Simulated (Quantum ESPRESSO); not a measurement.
## CsCl (Pm-3m): a worked LO-TO splitting

Aim: work out the LO frequency and the static dielectric constant of CsCl (Pm-3m) from one linear-response run, then check them.

Main program and level: Quantum ESPRESSO 7.5; DFT LDA, scalar-relativistic, plane waves, PseudoDojo norm-conserving pseudopotentials.

**1. Set-up**

Symmetry: Pm-3m, No. 221, cubic system. Conventional cell: a = 3.968 Å, b = 3.968 Å, c = 3.968 Å, α = 90.00°, β = 90.00°, γ = 90.00°. Nearest to Cs lie 8 Cl at 3.44 Å. Nearest to Cl lie 8 Cs at 3.44 Å. Farther neighbours and most contacts between anions are not listed.

Structure file:

```
CELL_PARAMETERS angstrom
3.96780 0.00000 0.00000
0.00000 3.96780 0.00000
0.00000 0.00000 3.96780
ATOMIC_POSITIONS crystal
Cs 0.00000 0.00000 0.00000
Cl 0.50000 0.50000 0.50000
```

This is the cell after its relaxation at this level of theory, not the database cell from which that began.

**2. What the response run gave**

A linear-response run on the relaxed cell, with the response to an electric field; only its zone-centre results are used. Cutoff 56 Ry, k mesh 6×6×6.

The program printed:

```text
[banners, grids, parts of the stress and lines that vanish by symmetry left out]
Program PHONON v.7.5
     Reading xml data from directory:

[...]
Exchange-correlation= PW
                           (   1   4   0   0   0   0   0)
[...]
kinetic-energy cut-off    =      56.0000  Ry
     charge density cut-off    =     224.0000  Ry
     convergence threshold     =      1.0E-18
[...]
Exchange-correlation= PW
                           (   1   4   0   0   0   0   0)
[...]
q = (   0.0000000   0.0000000   0.0000000 )
     49 Sym.Ops. (with q -> -q+G )
     G cutoff =  318.9962  (  23847 G-vectors)     FFT grid: ( 36, 36, 36)
     number of k points=    20
[...]
Mode symmetry, O_h (m-3m)  point group:
[...]
Dielectric constant
[...]
End of electric fields calculation
          Dielectric constant in cartesian axis
          (       3.165645702       0.000000000       0.000000000 )
          (       0.000000000       3.165645702       0.000000000 )
          (       0.000000000       0.000000000       3.165645702 )
          Effective charges (d Force / dE) in cartesian axis without acoustic sum rule applied (asr)
           atom    1  Cs    Mean Z*:        1.35055
      Ex  (        1.35055        0.00000        0.00000 )
      Ey  (        0.00000        1.35055        0.00000 )
      Ez  (        0.00000        0.00000        1.35055 )
           atom    2  Cl    Mean Z*:       -1.35330
      Ex  (       -1.35330        0.00000        0.00000 )
      Ey  (        0.00000       -1.35330        0.00000 )
      Ez  (        0.00000        0.00000       -1.35330 )
          Effective charges Sum: Mean:       -0.00275
[...]
Effective charges (d Force / dE) in cartesian axis with asr applied:
           atom    1  Cs    Mean Z*:        1.35193
[...]
atom    2  Cl    Mean Z*:       -1.35193
[...]
Representation #   1 modes #   1   2   3
[...]
End of self-consistent calculation
     Convergence has been achieved
     Representation #   2 modes #   4   5   6
[...]
End of self-consistent calculation
     Convergence has been achieved
[...]
Dielectric constant in cartesian axis
          (       3.165645702       0.000000000       0.000000000 )
          (       0.000000000       3.165645702       0.000000000 )
          (       0.000000000       0.000000000       3.165645702 )
          Effective charges (d Force / dE) in cartesian axis without acoustic sum rule applied (asr)
           atom    1  Cs    Mean Z*:        1.35055
      Ex  (        1.35055        0.00000        0.00000 )
      Ey  (        0.00000        1.35055        0.00000 )
      Ez  (        0.00000        0.00000        1.35055 )
           atom    2  Cl    Mean Z*:       -1.35330
      Ex  (       -1.35330        0.00000        0.00000 )
      Ey  (        0.00000       -1.35330        0.00000 )
      Ez  (        0.00000        0.00000       -1.35330 )
          Effective charges Sum: Mean:       -0.00275
[...]
Effective charges (d Force / dE) in cartesian axis with asr applied:
           atom    1  Cs    Mean Z*:        1.35193
[...]
atom    2  Cl    Mean Z*:       -1.35193
[...]
q = (    0.000000000   0.000000000   0.000000000 )
[...]
freq (    1) =       0.013284 [THz] =       0.443123 [cm-1]
     freq (    2) =       0.013284 [THz] =       0.443123 [cm-1]
     freq (    3) =       0.013284 [THz] =       0.443123 [cm-1]
     freq (    4) =       3.336731 [THz] =     111.301355 [cm-1]
     freq (    5) =       3.336731 [THz] =     111.301355 [cm-1]
     freq (    6) =       3.336731 [THz] =     111.301355 [cm-1]
[...]
Mode symmetry, O_h (m-3m)  point group:
     freq (   1-   3) =          0.4  [cm-1]   --> T_1u G_15  G_4- I
     freq (   4-   6) =        111.3  [cm-1]   --> T_1u G_15  G_4- I

   JOB DONE.
```

```csv
quantity,value
cell volume Ω (Å³),62.467
mass of Cs (u),132.905
mass of Cl (u),35.450
"Born charge of Cs, raw (e)",1.351
"Born charge of Cl, raw (e)",-1.353
ε∞,3.166
ω(TO) after the sum rule (cm⁻¹),111.3
```

**3. The calculation**

The charges must sum to zero over the cell; taking off their mean, -0.001 e, leaves Z* = 1.352 e on Cs. In the polar mode Cs moves against Cl, so the reduced mass is μ = 132.91 × 35.45 / 168.36 = 27.985 u.

A longitudinal wave builds up a field that adds to the restoring force: ω(LO)² = ω(TO)² + 4π Z*² / (μ Ω ε∞), in Hartree atomic units. With μ = 51014 electron masses and Ω = 421.55 bohr³ the second term is 3.3739e-07 Ha², or 16252 cm⁻² (1 Ha = 219474.6 cm⁻¹).

So ω(LO) = √(12388 + 16252) = 169.2 cm⁻¹, and by the Lyddane-Sachs-Teller relation ε₀ = ε∞ (ω(LO)/ω(TO))² = 7.32.

**4. Check against the program**

The analysis program adds the same non-analytic term to the full matrix, here for q along (1 0 0).

The program printed:

```text
[banner, memory and clock lines left out]
Program DYNMAT v.7.5

     Reading Dynamical Matrix from file g.dyn
     ...Force constants read
     ...epsilon and Z* read

     Polarizability (A^3 units)
     multiply by 0.580760 for Clausius-Mossotti correction
        10.765317    0.000000    0.000000
         0.000000   10.765317    0.000000
         0.000000    0.000000   10.765317

     IR activities are in (D/A)^2/amu units

# mode   [cm-1]    [THz]      IR
    1     -0.00   -0.0000    0.0000
    2      0.00    0.0000    0.0000
    3      0.00    0.0000    0.0000
    4    111.30    3.3368    1.5068
    5    111.30    3.3368    1.5068
    6    169.23    5.0734    1.5068
```

ε₀ comes from the program's run without a direction of q.

```csv
quantity,by hand,program
ω(LO) (cm⁻¹),169.2,169.2
ε₀,7.32,7.32
```

**5. What came out**

```
TO mode                    : 111.3 cm⁻¹
LO mode                    : 169.2 cm⁻¹
static dielectric constant : 7.318
```

**Reading.** The LO mode of CsCl (Pm-3m) lies at 169 cm⁻¹, 58 cm⁻¹ above the TO mode; the formula meets the program within 0.1 cm⁻¹, as it must for a cubic crystal with one polar mode. ω(LO)² − ω(TO)² goes with Z*²/ε∞: an error of 5 % in ε∞ would move the LO mode by 2.3 cm⁻¹, and semilocal functionals tend to overestimate ε∞. These are harmonic values at zero temperature, at the volume of this functional, for the structure held cubic; stability elsewhere in the zone is no part of this calculation.

Measured cost of this study's runs, whether or not they are used above (LDA, CsCl, 2 atoms, k-mesh 6×6×6, cutoff 56 Ry), on shared hosts:

| program | run | hardware | runs | wall time |
| --- | --- | --- | --- | --- |
| Quantum ESPRESSO's pw.x | SCF | 4 MPI ranks of Intel Xeon Platinum 8488C (Sapphire Rapids) | 1 | 3.5 s |
| Quantum ESPRESSO's ph.x | phonons by linear response | 4 MPI ranks of Intel Xeon Platinum 8488C (Sapphire Rapids) | 1 | 31 s |
| Quantum ESPRESSO's dynmat.x | zone-centre modes, IR and Raman | 1 thread of Intel Xeon Platinum 8488C (Sapphire Rapids) | 2 | 0.6 to 0.61 s each |

Each time is that of one step. Some steps read the files of earlier runs, which need not all be listed here.

[Host names and launcher messages were left out of these logs when they were recorded.]

[Logs are printed without paths, hosts, clocks, repeated set-up lines and the standing remarks that a program may print on its own settings, such as how far it seeks lower states.]

[Hosts, paths, dates, database ids (printed as entryN), source tags and the programs' standing remarks are cut or masked in the printed files.]
